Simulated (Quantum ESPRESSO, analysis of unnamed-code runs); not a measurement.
# MgF2 (P4_2/mnm), nudged elastic band: V_F hop (2.8 Å) (q = 0) (Quantum ESPRESSO)

Aim: the barrier of one jump in MgF2 (P4_2/mnm) at charge 0: V_F hop (2.8 Å). The model is a cell of 72 host atoms with 1 F taken out; F is the atom that moves.

Calculated with Quantum ESPRESSO 7.5; Quantum ESPRESSO plane-wave DFT, PBEsol, GBRV 1.5 PBEsol potentials; nudged elastic band between two relaxed defect structures.

## (1) Set-up

The cell holds 71 atoms: 24 Mg and 47 F. Cell: a = 9.195 Å, b = 9.195 Å, c = 9.131 Å, α = 90.0°, β = 90.0°, γ = 90.0°. It derives from MgF2 (space group P4_2/mnm). Nearest the centre at fractional (0.526, 0.625, 0.583): Mg67 at 1.37 Å, F70 at 1.37 Å, F47 at 2.30 Å, Mg60 at 2.46 Å, F64 at 2.55 Å, F33 at 2.55 Å, Mg61 at 2.56 Å, F32 at 2.72 Å.

The cell's shortest repeat is 9.1 Å.

## (2) Relaxation of the start point, charge 0

A barrier is counted from a minimum, so both ends are relaxed first. Small random displacements break the symmetry of the ideal sites, so that the defect can distort if it gains by it. The cell holds an odd number of electrons, so the run is spin-polarised with the moment held at 1 μB.

Contents of pw.in:

```
&CONTROL
  calculation = 'relax'
  prefix = 'pwscf'
  outdir = './tmp'
  pseudo_dir = './pseudo'
  tprnfor = .true.
  disk_io = 'low'
  nstep = 70
  forc_conv_thr = 0.0012
  etot_conv_thr = 0.0001
/
&SYSTEM
  ibrav = 0
  nat = 71
  ntyp = 2
  ecutwfc = 36
  ecutrho = 288
  nbnd = 289
  occupations = 'fixed'
  nspin = 2
  starting_magnetization(1) = 0.05
  starting_magnetization(2) = 0.0714
  tot_magnetization = 1
  nosym = .true.
/
&ELECTRONS
  conv_thr = 7d-08
  electron_maxstep = 100
  mixing_beta = 0.3
/
&IONS
  ion_dynamics = 'bfgs'
/
ATOMIC_SPECIES
Mg    24.3050 mg_pbesol_v1.4.uspp.F.UPF
F     18.9984 f_pbesol_v1.4.uspp.F.UPF
CELL_PARAMETERS angstrom
   9.1949209707    0.0000000000    0.0000000000
   0.0000000000    9.1949209707    0.0000000000
   0.0000000000    0.0000000000    9.1306547926
ATOMIC_POSITIONS crystal
Mg     0.2500000000    0.2500000000    0.1666666667
Mg     0.0000000000    0.0000000000    0.0000000000
F      0.3485439529    0.3485439529    0.0000000000
F      0.4014560471    0.0985439529    0.1666666667
F      0.1514560471    0.1514560471    0.0000000000
F      0.0985439529    0.4014560471    0.1666666667
Mg     0.2500000000    0.2500000000    0.5000000000
Mg     0.0000000000    0.0000000000    0.3333333333
F      0.3487462135    0.3483027503    0.3300630260
F      0.4014560471    0.0985439529    0.5000000000
F      0.1514560471    0.1514560471    0.3333333333
F      0.0985439529    0.4014560471    0.5000000000
Mg     0.2500000000    0.2500000000    0.8333333333
Mg     0.0000000000    0.0000000000    0.6666666667
F      0.3463611479    0.3486796196    0.6691048601
F      0.4014560471    0.0985439529    0.8333333333
F      0.1514560471    0.1514560471    0.6666666667
F      0.0985439529    0.4014560471    0.8333333333
Mg     0.2500000000    0.7500000000    0.1666666667
Mg     0.0000000000    0.5000000000    0.0000000000
F      0.3485439529    0.8485439529    0.0000000000
F      0.3985556539    0.5971286816    0.1661839735
F      0.1514560471    0.6514560471    0.0000000000
F      0.0985439529    0.9014560471    0.1666666667
Mg     0.2488749135    0.7497636802    0.5030749082
Mg     0.0000000000    0.5000000000    0.3333333333
F      0.3480344528    0.8516464817    0.3324555645
F      0.1514560471    0.6514560471    0.3333333333
F      0.0985439529    0.9014560471    0.5000000000
Mg     0.2489722928    0.7527017328    0.8348570856
Mg     0.0000000000    0.5000000000    0.6666666667
F      0.3513973142    0.8485293093    0.6682599325
F      0.3995000754    0.5990692453    0.8307573487
F      0.1484995922    0.6510137735    0.6653502593
F      0.0985439529    0.9014560471    0.8333333333
Mg     0.7500000000    0.2500000000    0.1666666667
Mg     0.5000000000    0.0000000000    0.0000000000
F      0.8485439529    0.3485439529    0.0000000000
F      0.9014560471    0.0985439529    0.1666666667
F      0.6514560471    0.1514560471    0.0000000000
F      0.5985439529    0.4014560471    0.1666666667
Mg     0.7500000000    0.2500000000    0.5000000000
Mg     0.5000000000    0.0000000000    0.3333333333
F      0.8485439529    0.3485439529    0.3333333333
F      0.9014560471    0.0985439529    0.5000000000
F      0.6514560471    0.1514560471    0.3333333333
F      0.5981909583    0.3993028598    0.5024428105
Mg     0.7500000000    0.2500000000    0.8333333333
Mg     0.4989241310   -0.0021956938    0.6688420692
F      0.8480300254    0.3517655867    0.6667114209
F      0.9014560471    0.0985439529    0.8333333333
F      0.6514560471    0.1514560471    0.6666666667
F      0.5965878869    0.4003112097    0.8356968022
Mg     0.7500000000    0.7500000000    0.1666666667
Mg     0.5022571050    0.4976679099   -0.0003367994
F      0.8485439529    0.8485439529    0.0000000000
F      0.9014560471    0.5985439529    0.1666666667
F      0.6535175090    0.6490115008   -0.0006523160
F      0.5985439529    0.9014560471    0.1666666667
Mg     0.7471765056    0.7516240391    0.4998105349
Mg     0.4984385144    0.4982020121    0.3355792828
F      0.8485439529    0.8485439529    0.3333333333
F      0.9041746376    0.6001164286    0.5008903077
F      0.6504165688    0.6489070772    0.3350970192
F      0.6013671329    0.9010450105    0.5015940896
Mg     0.7517386176    0.7518492862    0.8353977303
Mg     0.4992619496    0.5024540893    0.6646331101
F      0.8506694156    0.8497622494    0.6688366378
F      0.9014560471    0.5985439529    0.8333333333
F      0.6488728807    0.6527056449    0.6651030704
F      0.5985220262    0.9029402806    0.8304074418
K_POINTS gamma
```

Started as:

```sh
> OMP_NUM_THREADS=1 mpirun -n 4 pw.x -in pw.in > pw.out
```

The program printed:

```text
[shortened: banners, details of potentials and solvers, and blank lines are left out]
     gamma-point specific algorithms are used
     Message from routine setup:
     the system is metallic, specify occupations
     one sub-group per band group will be used
     scalapack distributed-memory algorithm (size of sub-group:  2*  2 procs)
     bravais-lattice index     =            0
     lattice parameter (alat)  =      17.3759  a.u.
     unit-cell volume          =    5209.4818 (a.u.)^3
     number of atoms/cell      =           71
     number of atomic types    =            2
     number of electrons       =       569.00 (up: 285.00, down: 284.00)
     number of Kohn-Sham states=          289
     kinetic-energy cutoff     =      36.0000  Ry
     charge density cutoff     =     288.0000  Ry
     scf convergence threshold =      7.0E-08
     mixing beta               =       0.3000
     number of iterations used =            8  plain     mixing
     energy convergence thresh.=      1.0E-04
     force convergence thresh. =      1.2E-03
     Exchange-correlation= SLA  PW   PSX  PSC
                           (   1   4  10   8   0   0   0)
     nstep                     =           70
     crystal axes: (cart. coord. in units of alat)
               a(1) = (   1.000000   0.000000   0.000000 )
               a(2) = (   0.000000   1.000000   0.000000 )
               a(3) = (   0.000000   0.000000   0.993011 )
     PseudoPot. # 1 for Mg read from file:
     mg_pbesol_v1.4.uspp.F.UPF
     Pseudo is Ultrasoft, Zval = 10.0
[...]
PseudoPot. # 2 for F  read from file:
     f_pbesol_v1.4.uspp.F.UPF
     Pseudo is Ultrasoft, Zval =  7.0
     atomic species   valence    mass     pseudopotential
     Mg               10.00    24.30500     Mg( 1.00)
     F                 7.00    18.99840     F ( 1.00)
     Starting magnetic structure
     atomic species   magnetization
     Mg              0.050
     F               0.071
     No symmetry found
     site n.     atom                  positions (alat units)
         1        Mg     tau(   1) = (   0.2500000   0.2500000   0.1655018  )
         2        Mg     tau(   2) = (   0.0000000   0.0000000   0.0000000  )
[...]
number of k points=     1
                       cart. coord. in units 2pi/alat
        k(    1) = (   0.0000000   0.0000000   0.0000000), wk =   1.0000000
     Dense  grid:   214989 G-vectors     FFT dimensions: (  96,  96,  96)
     Smooth grid:    75957 G-vectors     FFT dimensions: (  72,  72,  72)
     Generating pointlists ...
     new r_m :   0.0861 (alat units)  1.4965 (a.u.) for type    1
     new r_m :   0.0861 (alat units)  1.4965 (a.u.) for type    2
     starting charge     561.7945, renormalised to     569.0000
     Self-consistent Calculation
     iteration #  1     ecut=    36.00 Ry     beta= 0.30
     total energy              =   -5293.02941948 Ry
     estimated scf accuracy    <       5.19271234 Ry
     total magnetization       =     1.00 Bohr mag/cell
[...]
iteration # 10     ecut=    36.00 Ry     beta= 0.30
[...]
k = 0.0000 0.0000 0.0000 (  9503 PWs)   bands (ev):
   -68.5023 -68.4133 -68.3830 -68.2828 -68.2439 -68.2436 -68.2318 -68.2253
   -68.2234 -68.2075 -68.2035 -68.1935 -68.1904 -68.1873 -68.1843 -68.1686
[...]
k = 0.0000 0.0000 0.0000 (  9503 PWs)   bands (ev):
   -68.4816 -68.3906 -68.3601 -68.2824 -68.2436 -68.2434 -68.2316 -68.2251
   -68.2234 -68.2073 -68.2027 -68.1935 -68.1901 -68.1873 -68.1843 -68.1685
[...]
highest occupied, lowest unoccupied level (ev):     7.0925    8.4617
!    total energy              =   -5293.60851643 Ry
     estimated scf accuracy    <       0.00000007 Ry
[...]
total magnetization       =     1.00 Bohr mag/cell
     absolute magnetization    =     1.02 Bohr mag/cell
     convergence has been achieved in  10 iterations
     Forces acting on atoms (cartesian axes, Ry/au):
     atom    1 type  1   force =    -0.00209909   -0.00100090   -0.00537238
     atom    2 type  1   force =     0.00066121    0.00257470    0.00117687
[...]
Total force =     0.070725     Total SCF correction =     0.000856
[...]
number of scf cycles    =   1
     number of bfgs steps    =   0
     energy             new  =   -5293.6085164337 Ry
     new trust radius        =       0.0217015494 bohr
[...]
ATOMIC_POSITIONS (crystal)
Mg               0.2498791954        0.2499423971        0.1663553042
Mg               0.0000380532        0.0001481767        0.0000682070
[...]
Self-consistent Calculation
[...]
k = 0.0000 0.0000 0.0000 (  9503 PWs)   bands (ev):
[...]
k = 0.0000 0.0000 0.0000 (  9503 PWs)   bands (ev):
[...]
highest occupied, lowest unoccupied level (ev):     7.1995    8.5226
!    total energy              =   -5293.61560722 Ry
[...]
convergence has been achieved in   7 iterations
     Forces acting on atoms (cartesian axes, Ry/au):
[...]
Total force =     0.024386     Total SCF correction =     0.000153
[...]
number of scf cycles    =   3
     number of bfgs steps    =   2
     energy             old  =   -5293.6126621074 Ry
     energy             new  =   -5293.6156072250 Ry
     CASE: energy            _new < energy            _old
     new trust radius        =       0.0231753334 bohr
[...]
ATOMIC_POSITIONS (crystal)
[...]
Self-consistent Calculation
[...]
k = 0.0000 0.0000 0.0000 (  9503 PWs)   bands (ev):
[...]
k = 0.0000 0.0000 0.0000 (  9503 PWs)   bands (ev):
[...]
highest occupied, lowest unoccupied level (ev):     7.2641    8.5569
!    total energy              =   -5293.61694228 Ry
[...]
convergence has been achieved in   6 iterations
     Forces acting on atoms (cartesian axes, Ry/au):
[...]
Total force =     0.012012     Total SCF correction =     0.000142
[...]
number of scf cycles    =   5
     number of bfgs steps    =   4
     energy             old  =   -5293.6167273341 Ry
     energy             new  =   -5293.6169422819 Ry
     CASE: energy            _new < energy            _old
     new trust radius        =       0.0103109662 bohr
[...]
ATOMIC_POSITIONS (crystal)
[...]
Self-consistent Calculation
[...]
k = 0.0000 0.0000 0.0000 (  9503 PWs)   bands (ev):
[...]
k = 0.0000 0.0000 0.0000 (  9503 PWs)   bands (ev):
[...]
highest occupied, lowest unoccupied level (ev):     7.2755    8.5622
!    total energy              =   -5293.61731668 Ry
[...]
convergence has been achieved in   7 iterations
     Forces acting on atoms (cartesian axes, Ry/au):
[...]
Total force =     0.006210     Total SCF correction =     0.000077
[...]
number of scf cycles    =   7
     number of bfgs steps    =   6
     energy             old  =   -5293.6171423620 Ry
     energy             new  =   -5293.6173166827 Ry
     CASE: energy            _new < energy            _old
     new trust radius        =       0.0042013103 bohr
[...]
ATOMIC_POSITIONS (crystal)
[...]
Self-consistent Calculation
[...]
Magnetic moment per site  (integrated on atomic sphere of radius R)
     atom   1 (R=0.086)  charge=  8.0160  magn=  0.0005
     atom   2 (R=0.086)  charge=  8.0159  magn=  0.0001
[...]
End of self-consistent calculation
 ------ SPIN UP ------------
          k = 0.0000 0.0000 0.0000 (  9503 PWs)   bands (ev):
   -68.3868 -68.3495 -68.3454 -68.2356 -68.2002 -68.1959 -68.1947 -68.1938
   -68.1933 -68.1920 -68.1904 -68.1899 -68.1893 -68.1870 -68.1870 -68.1857
[...]
11.4082
 ------ SPIN DOWN ----------
          k = 0.0000 0.0000 0.0000 (  9503 PWs)   bands (ev):
   -68.3657 -68.3283 -68.3241 -68.2346 -68.1997 -68.1954 -68.1941 -68.1936
   -68.1927 -68.1916 -68.1903 -68.1895 -68.1891 -68.1865 -68.1864 -68.1853
[...]
11.6558
     highest occupied, lowest unoccupied level (ev):     7.2744    8.5615
!    total energy              =   -5293.61741207 Ry
[...]
The total energy is the sum of the following terms:
     one-electron contribution =   -3375.06968676 Ry
     hartree contribution      =    1872.74108201 Ry
     xc contribution           =    -838.31229247 Ry
     ewald contribution        =   -2952.97651485 Ry
[...]
convergence has been achieved in   6 iterations
     Forces acting on atoms (cartesian axes, Ry/au):
     atom    1 type  1   force =     0.00014353    0.00018694   -0.00045483
     atom    2 type  1   force =     0.00043022   -0.00004952    0.00016766
[...]
Total force =     0.004776     Total SCF correction =     0.000086
     Energy error            =      4.8E-05 Ry
     Gradient error          =      1.1E-03 Ry/Bohr
     bfgs converged in   9 scf cycles and   8 bfgs steps
     (criteria: energy <  1.0E-04 Ry, force <  1.2E-03 Ry/Bohr)
     End of BFGS Geometry Optimization
     Final energy             =   -5293.6174120728 Ry
Begin final coordinates
ATOMIC_POSITIONS (crystal)
Mg               0.2495303181        0.2495646960        0.1665656284
Mg              -0.0003081952       -0.0000038884        0.0000940967
[...]
End final coordinates
   JOB DONE.
```

Wall time 7.3 min (4 MPI ranks of Arm Neoverse V1, shared host); peak memory 1.5 GiB; 29 min of CPU time.

The steps of the relaxation:

```tsv
step	energy less that of the first step (eV)
0	0.0000
1	-0.0564
2	-0.0965
3	-0.1117
4	-0.1146
5	-0.1174
6	-0.1197
7	-0.1204
8	-0.1210
```

The atoms that moved most (Å):

```tsv
atom	dx	dy	dz	length
F47	-0.026	0.034	-0.020	0.047
F33	0.014	-0.005	0.041	0.044
Mg67	0.003	-0.020	0.036	0.041
Mg61	0.013	0.012	-0.035	0.039
F27	0.006	-0.029	0.014	0.033
F71	0.004	-0.009	0.031	0.033
F34	0.028	0.006	0.012	0.031
F9	-0.004	0.001	0.030	0.031
```

Neighbours of F70 at the end:

```tsv
atom	distance (Å)
Mg67	1.968
Mg60	1.993
Mg66	1.994
F68	2.567
F47	2.796
F71	2.797
F65	2.803
F33	2.804
F69	2.806
F53	2.807
F63	2.812
```

This step gave:

```yaml
total_moment: 1.0000 μB
integral_of_the_absolute_spin_density: 1.016 μB
highest_filled_level: 7.274 eV
lowest_empty_level: 8.562 eV
r_m_s_move_of_the_farther_half_of_the_atoms: 0.002921 Å
largest_move_from_the_ideal_geometry_of_this_structure_a_common_shift_of_the_far_atoms_taken_out: 0.03238 Å
```

The relaxation gained 0.121 eV and ended with a largest force component of 0.028 eV/Å.

(Continued in part 2 of 3.)

[Logs are printed without paths, hosts, clocks, repeated set-up lines and the standing remarks that a program may print on its own settings, such as how far it seeks lower states.]

[Hosts, paths, dates, database ids (printed as entryN), source tags and the programs' standing remarks are cut or masked in the printed files.]
